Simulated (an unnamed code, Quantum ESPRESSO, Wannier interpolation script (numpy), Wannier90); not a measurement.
## Cs: intrinsic spin Hall effect

How well does Cs turn a charge current into a spin current?

Calculated with the unnamed code; PBEsol, plane waves, spinors with spin–orbit coupling; Wannier interpolation.

This is a report of a sequence of runs, with most program output left out.

## Step 1: The starting structure

Symmetry: Im-3m, No. 229, cubic system. The conventional cell has a = 6.067 Å, b = 6.067 Å, c = 6.067 Å, α = 90.00°, β = 90.00°, γ = 90.00°.

The cell is taken from the Crystallography Open Database. 

## Step 2: SCF on spinors

A spin Hall current needs spin–orbit coupling here, so the states are spinors from the start. The run fixes the density and the energy scale for the windows of the Wannier step. A path through the zone is solved too, as a test for the model.

input.yaml reads:

```yaml
crystal:
  lattice:
    - [-3.0335, 3.0335, 3.0335]
    - [3.0335, -3.0335, 3.0335]
    - [3.0335, 3.0335, -3.0335]
  atoms:
    - { symbol: Cs, position: [0.0, 0.0, 0.0] }
kpoints:
  mp_grid: { grid: [5, 5, 5] }
  band_path:
    path:
      - [0.0, 0.0, 0.0]
      - [0.5, -0.5, 0.5]
      - [0.0, 0.0, 0.5]
      - [0.0, 0.0, 0.0]
      - [0.25, 0.25, 0.25]
      - [0.5, -0.5, 0.5]
    npoints: 15
scf:
  occupations: { method: fermi_dirac, width: 0.05 }
  n_extra_bands: 9
  max_iter: 120
hamiltonian:
  xc: pbesol
magnetization:
  noncollinear: true
  spin_orbit: true
output:
  write_bands: true
  eigenvalues: true
checkpoint:
  write: ck
```

On the command line:

```
$ dft run input.yaml --threads 2 --pin off --max-ram 6144MiB --backend cpu --events-out ev --progress --plain --runs-dir out
```

Run time: 14 s. Hardware: 2 threads of Arm Neoverse N1, shared host; peak memory 0.44 GiB; 28 s of CPU time.

Numbers from this step:

- Fermi energy: 2.322 eV

The run, held to time reversal, converged; its Fermi energy lies at 2.32 eV on this program's zero.

## Step 3: Overlaps and projections

Hall sums need up to millions of k-points, far too many to solve directly. Wannier functions carry the Hamiltonian from a coarse mesh to any point. States in the frozen window are kept exactly on the mesh, and the wide outer window gives the s and p orbitals states to project on.

Trial orbitals: Cs 6s and Cs 6p (8 spinor functions). The windows are counted from the Fermi energy of the run before: outer to 23.0 eV above it, frozen to 1.7 eV.

input.yaml, the sections that differ from step 2:

```yaml
kpoints:
  mp_grid: { grid: [5, 5, 5] }
checkpoint:
  read: ck
output:
  wannier:
    kmesh: [3, 3, 3]
    projections: [{ species: Cs, l: s, shell: 6 }, { species: Cs, l: p, shell: 6 }]
    seedname: w
    disentanglement: { window: [0.41, 25.32], frozen_window: [0.41, 4.06] }
# crystal, scf, hamiltonian, magnetization: as in step 2
```

Elapsed: 55 s, on 2 threads; peak memory 0.61 GiB.

The run wrote the overlaps, projections and energies for the next step.

## Step 4: Sums over the zone

Now the model is summed over the zone. Several meshes show the convergence; the finer ones use the symmetry of the state to skip equivalent points.

A script picks the subspace from the projections, lowers the spread by a short descent, and takes spin and orbital operators from the orthonormalised projections. Pairs of states closer than 0.02 eV are damped in the spin and orbital sums (the key broadening serves the optics alone). Meshes are rounded to multiples of the Wannier mesh, and the results are averaged over the point group, which imposes its zeros and equalities. The tops of the windows are set anew from the energies on the Wannier mesh. The key l_leaves_out drops the listed p shells from the orbital operator. 

berry.in reads:

```
seed = w
model = projections
fermi_energy = 2.32185
temperature = 300
threads = 2
electrons = 1
meshes = 24 24 24  48 48 48  72 72 72
reduce_mesh = true
outer_window = 0.41 24.49
frozen_window = 0.41 4.67
subspace_iterations = 15
spread_steps = 150
start = atomic
l_leaves_out = 2  # p shells of the metals
broadening = 0.1
bands_file = bands.tsv
path = 0 0 0  0.5 -0.5 0.5  -0 0 0.5  0 0 0  0.25 0.25 0.25  0.5 -0.5 0.5
check_window = 1.5
```

On the command line:

```
$ python berry.py berry.in
```

The job ended after 9.6 s (2 threads; peak memory 0.29 GiB).

The model misses the run's bands near the Fermi energy by more than 50 meV r.m.s. or 400 meV, so its sums are not taken as properties.

This step gave:

```
least singular value of the projections            : 3.81e-9
miss along the path near the Fermi energy, r.m.s.  : 0.2706 eV
miss along the path near the Fermi energy, largest : 1.549 eV
```

## Step 5: Outcome

* Hall conductivities: none obtained

In words: No Hall value is taken from this chain: the model missed its limits, as told above.

[Logs and program files are shortened in this print: banners, set-up blocks, solver, clock and traceback lines can be left out without a mark of their own.]

[Logs are printed without paths, hosts, clocks, repeated set-up lines and the standing remarks that a program may print on its own settings, such as how far it seeks lower states.]

[Hosts, paths, dates, database ids (printed as entryN), source tags and the programs' standing remarks are cut or masked in the printed files.]

[Where a cell is said to come from a database of computed structures, the database is the Materials Project.]

[Lattice constants of own cells that a recipe calls measured were typed without a cited source.]

[This study's Quantum ESPRESSO runs used version 7.5.]
